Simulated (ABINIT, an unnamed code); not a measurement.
# Quasiparticle gap of Diamond (Fd-3m, 2 atoms a cell) in ABINIT, part 3 of 3

Aim: the G0W0 gap of Diamond (Fd-3m, 2 atoms a cell) on PBE, step by step.

ABINIT 10.8.3; PBE and many-body steps on it, plane waves. Known limits of the many-body steps: not at the basis limit.

So far. Step 4 (Empty states on the mesh, 8×8×8 mesh, 74 bands): On this mesh the gap is 4.190 eV. Step 5 (Screening, 8×8×8 mesh, 66 bands, screening to 239.5 eV): Local fields lower ε∞ by 7 %.

## Step 6: Self-energy, 8×8×8 mesh, 66 bands, screening to 239.5 eV

The self-energy is evaluated for the states that the input lists, and the levels follow from it, in one-shot runs by the linearised quasiparticle equation.

This step: G0W0 on PBE, plane waves, norm-conserving pseudopotentials.

run.abi

```
acell 3*1.0 Angstrom
rprim 
  -0.000000000000 1.783370000000 1.783370000000
  1.783370000000 0.000000000000 1.783370000000
  1.783370000000 1.783370000000 0.000000000000
ntypat 1
znucl 6
natom 2
typat 1 1
xred 
  -0.000000000000 0.000000000000 -0.000000000000
  0.250000000000 0.250000000000 0.250000000000
pp_dirpath "pseudos"
pseudos "C.upf"
ecut 37
ngkpt 8 8 8
nshiftk 1
shiftk 0 0 0
kptopt 1
chksymbreak 0
istwfk *1
occopt 1
irdwfk 1
optdriver 4
nband 66
gwcalctyp 0
ecutsigx 37
symsigma 1
nkptgw 2
kptgw 
  0.0000000000 0.0000000000 0.0000000000
  0.3750000000 0.3750000000 0.0000000000
bdgw 
  2 7
  3 6
ecuteps 8.8
irdscr 1
ppmodel 1
indata_prefix "in"
outdata_prefix "out"
tmpdata_prefix "tmp"
```

Run with:

```bash
$ OMP_NUM_THREADS=1 mpirun -n 8 abinit run.abi > log
```

Numbers of over 12 decimals in the logs are rounded to 6 here.

The program printed:

```text
.Version 10.8.3 of ABINIT. v10.8.2 released Aug 2026.

 Symmetries : space group Fd -3 m (#227); Bravais cF (face-center cubic)
[... echo of the input left out ...]
== DATASET  1 ==================================================================
-   mpi_nproc: 8, omp_nthreads: 1 (-1 if OMP is not activated)

--- !DatasetInfo
iteration_state: {dtset: 1, }
dimensions: {natom: 2, nkpt: 29, mband: 66, nsppol: 1, nspinor: 1, nspden: 1, mpw: 869, }
cutoff_energies: {ecut:  37.0, pawecutdg:  -1.0, }
electrons: {nelect:   8.00000000E+00, charge:   0.00000000E+00, occopt:   1.00000000E+00, tsmear:   1.00000000E-02, }

 SIGMA: Calculation of the GW corrections

 Based on a program developped by R.W. Godby, V. Olevano, G. Onida, and L. Reining.
 Incorporated in ABINIT by V. Olevano, G.-M. Rignanese, and M. Torrent.
.Using double precision arithmetic ; gwpc =  8

[... cell and pseudopotentials left out ...]
--------------------------------------------------------------------------------

 ==== K-mesh for the wavefunctions ====
 Number of points in the irreducible wedge :    29
[... list of points left out ...]
 Together with 48 symmetry operations and time-reversal symmetry
 yields   512 points in the full Brillouin Zone.

 ==== Q-mesh for screening function ====
 Number of points in the irreducible wedge :    29
[... list of points left out ...]
 Together with 48 symmetry operations and time-reversal symmetry
 yields   512 points in the full Brillouin Zone.

 vcoul_init : cutoff-mode = AUXILIARY_FUNCTION
 q-points for optical limit:   1
     1)      0.000010    0.000020    0.000030
 setmesh: FFT mesh size selected  =    32x   32x   32
          total number of points  =        32768

 Number of electrons calculated from density =    8.0000; Expected =    8.0000
 average of density, n =  0.104505
 r_s =    1.3170
 omega_plasma =   31.1835 [eV]

 === KS Band Gaps ===
  >>>> For spin  1
   Minimum direct gap =   5.6255 [eV], located at k-point      :   0.0000  0.0000  0.0000
   Fundamental gap    =   4.1901 [eV], Top of valence bands at :   0.0000  0.0000  0.0000
                                       Bottom of conduction at :   0.3750  0.3750  0.0000
 SIGMA fundamental parameters:
 PLASMON POLE MODEL  1
 number of plane-waves for SigmaX                  869
 number of plane-waves for SigmaC and W            113
 number of plane-waves for wavefunctions           869
 number of bands                                    66
 number of independent spin polarizations            1
 number of spinorial components                      1
 number of k-points in IBZ                          29
 number of q-points in IBZ                          29
 number of symmetry operations                      48
 number of k-points in BZ                          512
 number of q-points in BZ                          512
 number of frequencies for dSigma/dE                 9
 frequency step for dSigma/dE [eV]                0.25
 number of omega for Sigma on real axis              0
 max omega for Sigma on real axis  [eV]           0.00
 zcut for avoiding poles [eV]                     0.10

 EPSILON^-1 parameters (SCR file):
 dimension of the eps^-1 matrix on file            113
 dimension of the eps^-1 matrix used               113
 number of plane-waves for wavefunctions           869
 number of bands                                    66
 number of q-points in IBZ                          29
 number of frequencies                               2
 number of real frequencies                          1
 number of imag frequencies                          1

 matrix elements of self-energy operator (all in [eV])

 Perturbative Calculation

--- !SelfEnergy_ee
iteration_state: {dtset: 1, }
kpoint     : [   0.000,    0.000,    0.000, ]
spin       : 1
KS_gap     :    5.626
QP_gap     :    7.407
Delta_QP_KS:    1.781
data: !SigmaeeData |
     Band     E0 <VxcDFT>   SigX SigC(E0)      Z dSigC/dE  Sig(E)    E-E0       E
        2  10.293 -16.962 -19.293   1.490   0.831  -0.203 -17.661  -0.698   9.595
        3  10.293 -16.962 -19.293   1.490   0.831  -0.203 -17.661  -0.698   9.595
        4  10.293 -16.962 -19.293   1.490   0.831  -0.203 -17.661  -0.698   9.595
        5  15.918 -15.643  -9.539  -4.803   0.832  -0.201 -14.560   1.083  17.001
        6  15.918 -15.643  -9.539  -4.803   0.832  -0.201 -14.560   1.083  17.001
        7  15.918 -15.643  -9.539  -4.803   0.832  -0.201 -14.560   1.083  17.001

--- !SelfEnergy_ee
iteration_state: {dtset: 1, }
kpoint     : [   0.375,    0.375,    0.000, ]
spin       : 1
KS_gap     :    9.944
QP_gap     :   11.606
Delta_QP_KS:    1.662
data: !SigmaeeData |
     Band     E0 <VxcDFT>   SigX SigC(E0)      Z dSigC/dE  Sig(E)    E-E0       E
        3   4.539 -15.969 -20.469   3.183   0.817  -0.225 -17.044  -1.075   3.463
        4   4.539 -15.969 -20.469   3.183   0.817  -0.225 -17.044  -1.075   3.463
        5  14.483 -14.094  -8.673  -4.725   0.842  -0.188 -13.507   0.587  15.070
        6  17.096 -13.238  -7.304  -5.262   0.843  -0.186 -12.671   0.567  17.663

== END DATASET(S) ==============================================================
================================================================================

 -outvars: echo values of variables after computation  --------
           etotal      0.0000000000E+00
            nband          66
             nkpt          29
          spgroup         227
 [... the other variables as echoed above ...]

 Calculation completed.
```

Hardware: 8 MPI ranks of Intel Xeon Platinum 8259CL at 2.50GHz (Skylake/Cascade Lake), shared host.

This step gave:

* G0W0 gap on the points computed: 5.475 eV
* starting gap on the mesh: 4.190 eV
* k of the valence top: 0, 0, 0
* k of the conduction bottom: 0.375, 0.375, 0
* Z at the valence top: 0.831
* Z at the conduction bottom: 0.842
* least direct G0W0 gap on the computed points: 7.406 eV

The gap on the mesh goes from 4.19 eV to 5.47 eV, a correction of +1.28 eV. The start differs from the 4.23 eV found before because the two sample other k points.

Limits: finite bands, cutoff and mesh. v1 is the top filled band, c1 the lowest empty one. Levels before and after the correction, in eV, zero at the valence-band top of each column:

```csv
,conduction bottom,valence top
Kohn-Sham,4.19,0.00
G0W0,5.47,0.00
```

```csv
,level,energy (eV)
Kohn-Sham,Γ v3-v1,0.000
Kohn-Sham,Γ c1-c3,5.626
Kohn-Sham,(0.375 0.375 0) v2-v1,-5.754
Kohn-Sham,(0.375 0.375 0) c1,4.190
Kohn-Sham,(0.375 0.375 0) c2,6.803
G0W0,Γ v3-v1,0.000
G0W0,Γ c1-c3,7.406
G0W0,(0.375 0.375 0) v2-v1,-6.132
G0W0,(0.375 0.375 0) c1,5.475
G0W0,(0.375 0.375 0) c2,8.068
```

## Step 8: Summary of results

| Property | Result |
| --- | --- |
| PBE gap | 4.19 eV, indirect |
| G0W0 gap on the mesh | 5.47 eV |
| GW settings | 8×8×8 mesh, 66 bands, screening to 239.5 eV, Godby-Needs plasmon pole |
| known limits | not at the basis limit |

G0W0 moves the gap on the mesh from 4.19 eV to 5.47 eV (+1.28 eV), with Z of 0.83 and 0.84 at the edges. Local fields lower the RPA ε∞ on this mesh from 5.95 to 5.51. Only 2 of the mesh's irreducible points were corrected, so a valley elsewhere could overtake. The dearest step here is «screening». Against experiment, by G0W0@PBE: the gap of 5.47 eV lies +0.005 eV from the measured 5.47 eV (kind not stated, quoted 2024); the gap of 5.47 eV lies −0.03 eV from the measured 5.5 eV (kind not stated, quoted 2019). The calculation has static nuclei and no excitons; a measured gap holds zero-point and thermal motion, which mostly lowers it. Bands and cutoff are finite, so the gap is not at the basis limit. The miss can reach some tenths of an eV and take either sign; the mesh is an error of its own. In the G0W0 run levels were corrected at 2 k points alone, so a gap called «on the mesh» is the least over those, and an edge elsewhere would be missed.

[Paths, hosts, dates, memory and timing lines, banners, echoed tables and standing remarks are left out of the program output.]

[Logs are printed without paths, hosts, clocks, repeated set-up lines and the standing remarks that a program may print on its own settings, such as how far it seeks lower states.]

[Runs of the session that timed out or met a known fault of the program may be left out.]

[Hosts, paths, dates, database ids (printed as entryN), source tags and the programs' standing remarks are cut or masked in the printed files.]

[G0W0 gaps are taken among the corrected bands and points alone; a level outside them can change the order at an edge.]

[Where the unnamed code stands beside ABINIT at settings called matched, ABINIT's density can come from a denser mesh and the files from another edition; pairs whose starting gaps differed by over 0.03 eV were left out, so agreement reads better than it is.]
